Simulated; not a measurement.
**Optical response of a layer of SnSeS (model structure)**

Aim: how much light one layer of SnSeS (model structure) absorbs, and at which energies. The structure is a model built here, which may or may not match a known phase.

Program: an electronic-structure code. Level of theory: DFT, PBE, plane-wave PAW, default files, scalar-relativistic, independent-particle optical response without local fields. Results are calculated unless marked as measured.

Most raw output is cut from this account.

## 1. Starting point

The cell holds 3 atoms: 1 Sn, 1 Se and 1 S. Its edges and angles: a = 3.317 Å, b = 3.317 Å, c = 29.354 Å, α = 90.0°, β = 90.0°, γ = 120.0°. All Ti replaced by Sn in a single layer of TiSeS. Vacuum lies along c. The height across the vacuum is the one that the program set for its solve, not the one typed.

## 2. Relaxation

The structure was built or cut out here, so it is relaxed before any spectrum is computed.

This step: DFT, PBE, plane-wave PAW, default files, scalar-relativistic, relaxation.

File input.yaml:

```yaml
crystal:
  lattice:
    - [3.31702573, 0.0, 0.0]
    - [-1.65851287, 2.87262855, 0.0]
    - [0.0, 0.0, 18.92030911]
  atoms:
    - { symbol: Sn, position: [0.0, 0.0, 0.49346447] }
    - { symbol: Se, position: [0.66666667, 0.33333333, 0.57338539] }
    - { symbol: S, position: [0.33333333, 0.66666667, 0.42661461] }
  periodic: [true, true, false]
kpoints:
  mp_grid: { grid: [8, 8, 1] }
scf:
  occupations: { method: fermi_dirac, width: 0.05 }
hamiltonian:
  xc: pbe
  pseudopotentials: { kind: paw }
output:
  forces: true
  stress: true
relax:
  f_tol: 0.02
  max_steps: 50
  cell: {}
```

Command:

```
$ dft run input.yaml --threads 4 --pin off --max-ram 8192MiB --backend cpu --events-out ev --progress --plain --runs-dir out
```

It took 16 s on 4 threads of Arm Neoverse V2, shared host; peak memory 0.61 GiB.

With the open boundary the program solves in a cell lengthened to 29.4 Å along the normal; volumes below are of that cell.

Relaxation path:

```
step  energy less that of the first step (eV)  largest force component (eV/Å)  volume (Å³)
   1                                   0.0000                          6.3894       279.70
   2                                  -1.8490                          1.8447       290.81
   3                                  -2.5923                          0.8149       319.73
   4                                  -2.8858                          0.2144       349.00
   5                                  -2.9139                          0.0423       360.40
   6                                  -2.9147                          0.0049       363.15
  7*                                  -2.9260                          0.0112       363.15
   8                                  -2.9261                          0.0049       364.17
  9*                                  -2.9262                          0.0049       364.17
```

Relaxation steps marked * repeat the geometry before them on a plane-wave basis chosen anew for their cell, so energy and pressure can jump there.

The run keeps the 6 symmetry operations that it works with, so distortions that break them were not tested.

```
cell as run  before  after   change
      a (Å)   3.317  3.785  +14.1 %
      b (Å)   3.317  3.785  +14.1 %
```

The atoms that moved most (Å, along periodic axes as changes of fractional coordinates times the final cell, across vacuum about the mean position):

```
atom     dx     dy      dz  length
  S3  0.000  0.000  -0.163   0.163
 Se2  0.000  0.000   0.133   0.133
 Sn1  0.000  0.000   0.030   0.030
```

The relaxed structure:

```
Sn Se S
1.0
     3.78489    0.00000    0.00000
    -1.89245    3.27781    0.00000
     0.00000    0.00000   29.35390
Sn Se S
1 1 1
Direct
  0.00000 0.00000 0.31909
  0.66667 0.33333 0.37411
  0.33333 0.66667 0.26942
```

The relaxation ends with a largest force component of 0.0049 eV/Å.

## 3. Ground state and bands

First the ground state: is it a metal or has it a gap?

This step: DFT, PBE, plane-wave PAW, default files, scalar-relativistic, ground state.

File input.yaml:

```yaml
crystal:
  lattice:
    - [3.7848912485, 3.3e-09, 0.0]
    - [-1.8924456271, 3.2778119701, 0.0]
    - [0.0, 0.0, 29.3538970518]
  atoms:
    - { symbol: Sn, position: [0.0, 0.0, 0.3190947777] }
    - { symbol: Se, position: [0.6666666667, 0.3333333333, 0.3741074809] }
    - { symbol: S, position: [0.3333333333, 0.6666666667, 0.2694232275] }
  periodic: [true, true, false]
kpoints:
  mp_grid: { grid: [7, 7, 1] }
  band_path:
    path:
      - [0.0, 0.0, 0.0]
      - [0.5, 0.0, 0.0]
      - [0.33333333, 0.33333333, 0.0]
      - [0.0, 0.0, 0.0]
    npoints: 20
scf:
  occupations: { method: fermi_dirac, width: 0.05 }
  n_extra_bands: 7
hamiltonian:
  xc: pbe
  pseudopotentials: { kind: paw }
output:
  forces: true
  stress: true
  populations: true
  write_bands: true
  write_density: true
  write_potential: true
  elf: true
  volumetric_format: npy
```

Run time: 8.4 s. Hardware: 4 threads; peak memory 0.76 GiB.

Read-outs, printed or worked out from the files:

- free energy: -12396.3880 eV
- Fermi energy: -5.718 eV
- gap by band count: 1.064 eV
- electrons: 36
- symmetry operations: 6
- gap on the path: 0.9669 eV
- least direct gap on the path: 1.366 eV

There is a gap, 0.97 eV on the path, so no carriers' term is needed.

Electronic bands along the path, in eV, zero at the Fermi level; v1 is the highest filled band, c1 the lowest empty one:

```
  point     v4     v3     v2     v1    c1    c2    c3    c4
      Γ  -1.42  -1.42  -0.53  -0.53  1.13  2.75  4.27  4.27
halfway  -2.39  -2.30  -1.35  -0.69  1.44  3.73  5.12  5.20
      M  -2.91  -2.77  -1.25  -0.93  0.44  3.72  5.18  5.39
halfway  -3.68  -3.02  -1.43  -1.21  1.18  4.73  5.01  5.45
      K  -4.06  -3.77  -1.45  -1.31  1.49  4.95  5.06  6.19
halfway  -3.34  -2.04  -1.49  -1.03  1.74  4.39  4.69  5.28
      Γ  -1.42  -1.42  -0.53  -0.53  1.13  2.75  4.27  4.27
```

ELF in the ca plane at fractional y = 0.000, with atoms of Sn within 0.2 Å of it. It is the smooth field of the valence electrons, not physical close to the nuclei.

Ten even steps from '0' (0.00) to '9' (0.74), each cell a mean:
```
00000000000000012320013320000000000000000000
00000000000000123332233432110000000000000000
00000000000013566643335676542100000000000000
00000000000146899853236899875200000000000000
00000000001258999862136899986310000000000000
00000000000257999862236899986310000000000000
00000000000125678753335788753100000000000000
00000000000001244433334554321000000000000000
00000000000000012331023321000000000000000000
00000000000000002320003320000000000000000000
```
Atoms in or near the plane, at fractional coordinates: Sn at (0.32, 0.00).

Valence density in the ca plane at fractional y = 0.000, with atoms of Sn within 0.2 Å of it. It is the smooth field of the valence electrons, not physical close to the nuclei.

Ten steps, logarithmic in the rise over the least value, from '0' (0 e/Å³) to '9' (14 e/Å³), each cell a mean:
```
00000000000000000000125898521000000000000000
00000000000000000000123565321100000000000000
00000000000000000001122232221110000000000000
00000000000000000011222111222211000000000000
00000000000000000012221111122221000000000000
00000000000000000012221111122211000000000000
00000000000000000011222222222110000000000000
00000000000000000001122444221100000000000000
00000000000000000000124786421000000000000000
00000000000000000000126998521000000000000000
```
Atoms in or near the plane, at fractional coordinates: Sn at (0.32, 0.00).

## 4. Spectrum

With the density converged, the vertical transitions are summed over the zone.

This step: DFT, PBE, plane-wave PAW, default files, scalar-relativistic, independent-particle optical response without local fields.

input.yaml, the sections that differ from step 3:

```yaml
kpoints:
  mp_grid: { grid: [7, 7, 1] }
scf:
  occupations: { method: fixed }
output:
  optics:
    e_range: [0, 15]
    de: 0.05
    sigma: 0.1
    nscf_kmesh: { grid: [18, 18, 1] }
    bands: { spectra_wanted_up_to: 15 }
# crystal, hamiltonian: as in step 3
```

The job ended after 86 s (4 threads; peak memory 1.5 GiB).

Numbers from this step:

* static polarisability along x: 4.534 Å
* onset (0.5 % absorbance, or the direct gap if higher): 1.414 eV
* strongest absorbance peak: 4.694 eV
* peak absorbance: 24.52 %
* least direct gap on the mesh: 1.365 eV
* bands summed: 77
* spectra valid up to: 21.48 eV
* program's estimate of the k-sum error in Im epsilon: 0.1 %
* electrons in the f-sum: 17.31

The absorbance of the free sheet, E ∥ x or y has structure finer than the step of the table below, so its rows give means over 0.5 eV, whole bins alone (the curve runs from 0 to 15 eV). Peaks (eV: height): 3.65: 20.9, 4.70: 24.5, 6.40: 17.6, 8.60: 14.2.

The absorbance of the free sheet, E ∥ x or y by photon energy; means over each step:

```
photon energy (eV)  absorbance of the free sheet, E ∥ x or y (%)
               1.0                                       0.00210
               1.5                                         0.753
               2.0                                          2.02
               2.5                                          3.29
               3.0                                          4.64
               3.5                                          15.9
               4.0                                          13.6
               4.5                                          16.8
               5.0                                          16.6
               5.5                                          13.2
               6.0                                          15.0
               6.5                                          15.6
               7.0                                          7.77
               7.5                                          5.52
               8.0                                          6.14
               8.5                                          11.5
               9.0                                          10.3
               9.5                                          7.12
              10.0                                          6.23
              10.5                                          4.71
              11.0                                          5.00
              11.5                                          5.15
              12.0                                          4.52
              12.5                                          4.48
              13.0                                          3.69
              13.5                                          3.54
              14.0                                          2.88
              14.5                                          2.59
```

The Im polarisability per area, E ∥ x or y has structure finer than the step of the table below, so its rows give means over 0.5 eV, whole bins alone (the curve runs from 0 to 15 eV). Peaks (eV: height): 3.65: 11.6, 4.70: 11.1, 6.00: 5.32, 8.60: 3.04.

The Im polarisability per area, E ∥ x or y by photon energy; means over each step:

```
photon energy (eV)  Im polarisability per area, E ∥ x or y (Å)
               0.5                                           0
               1.0                                     0.00267
               1.5                                       0.755
               2.0                                        1.63
               2.5                                        2.12
               3.0                                        2.56
               3.5                                        8.71
               4.0                                        6.23
               4.5                                        7.24
               5.0                                        6.39
               5.5                                        4.40
               6.0                                        4.66
               6.5                                        4.52
               7.0                                        1.91
               7.5                                        1.23
               8.0                                        1.28
               8.5                                        2.41
               9.0                                        2.04
               9.5                                        1.27
              10.0                                        1.05
              10.5                                       0.741
              11.0                                       0.753
              11.5                                       0.742
              12.0                                       0.622
              12.5                                       0.590
              13.0                                       0.464
              13.5                                       0.428
              14.0                                       0.333
              14.5                                       0.288
```

Re polarisability per area, E ∥ x or y against photon energy:

```
photon energy (eV)  Re polarisability per area, E ∥ x or y (Å)
               0.0                                        4.53
               0.5                                        4.63
               1.0                                        5.00
               1.5                                        5.85
               2.0                                        5.40
               2.5                                        6.63
               3.0                                        6.59
               3.5                                        7.96
               4.0                                        1.96
               4.5                                        3.96
               5.0                                       -1.78
               5.5                                       -1.51
               6.0                                      -0.871
               6.5                                       -2.73
               7.0                                       -2.70
               7.5                                       -1.80
               8.0                                      -0.774
               8.5                                      -0.108
               9.0                                       -1.89
               9.5                                       -1.61
              10.0                                       -1.53
              10.5                                       -1.26
              11.0                                      -0.985
              11.5                                      -0.977
              12.0                                       -1.04
              12.5                                      -0.941
              13.0                                      -0.879
              13.5                                      -0.839
              14.0                                      -0.790
              14.5                                      -0.712
              15.0                                      -0.670
```

## 5. Static response with local fields

A static field by perturbation theory: the induced potential is included, and the Born charges come with it.

This step: DFT, PBE, plane-wave PAW, default files, scalar-relativistic, static field response by perturbation theory with local fields.

input.yaml, as its differences from that of step 4:

```diff
@@ -17,8 +17,2 @@
   pseudopotentials: { kind: paw }
-output:
-  optics:
-    e_range: [0, 15]
-    de: 0.05
-    sigma: 0.1
-    nscf_kmesh: { grid: [18, 18, 1] }
-    bands: { spectra_wanted_up_to: 15 }
+dielectric: {}
```

The job ended after 46 s (4 threads; peak memory 1.2 GiB; 2.9 min of CPU time).

Read-outs, printed or worked out from the files:

| Item | Value |
| --- | --- |
| static polarisability along x | 4.228 Å |

Polarisability per area with local fields (Å):

```
4.23 0.00 0.00
0.00 4.23 0.00
0.00 0.00 0.40
```

Diagonal elements. Born, by row:

```
atom  Z*xx (e)  Z*yy (e)  Z*zz (e)
 Sn1     4.937     4.937     0.321
 Se2    -2.498    -2.498    -0.144
  S3    -2.439    -2.439    -0.177
```

The principal values of the polarisability per area with local fields are 0.40, 4.23 and 4.23 Å.

## 6. Summary of results

```
gap on the path                                                   : 0.967 eV
least direct gap on the path                                      : 1.37 eV
static polarisability along x                                     : 4.53 Å
onset (0.5 % absorbance, or the direct gap if higher)             : 1.41 eV
strongest absorbance peak                                         : 4.69 eV
peak absorbance                                                   : 24.5 %
static polarisability along x (static response with local fields) : 4.23 Å
```

**Reading.** At this level (PBE, independent particles) the SnSeS sheet has a static in-plane polarisability of 4.53 Å (4.23 Å with local fields) and absorbs 2.1 % of green light at normal incidence. The gap is indirect (0.97 eV), so absorption without phonons can begin only at the direct gap of 1.37 eV. In the base run the highest peak of the absorbance is 24.5 % of normally incident light, at 4.69 eV (E ∥ x, up to 15 eV). With local fields and the functional's kernel the static response is 4.23 against 4.53 for independent particles (-7 %). In the base spectrum excitons and phonon-assisted transitions are missing, and so are local fields; PBE gaps are as a rule too small, which pulls the onset down and the polarisability up. In the base run ε includes the program's bounded estimate of what the bands above those summed add. Spin-orbit coupling is left out although heavy atoms are present. In the base run the cell is 29.4 Å high, and the in-plane polarisability is (ε − 1) times that height over 4π; a run in another cell uses its own height.

[Logs are printed without paths, hosts, clocks, repeated set-up lines and the standing remarks that a program may print on its own settings, such as how far it seeks lower states.]

[Hosts, paths, dates, database ids (printed as entryN), source tags and the programs' standing remarks are cut or masked in the printed files.]
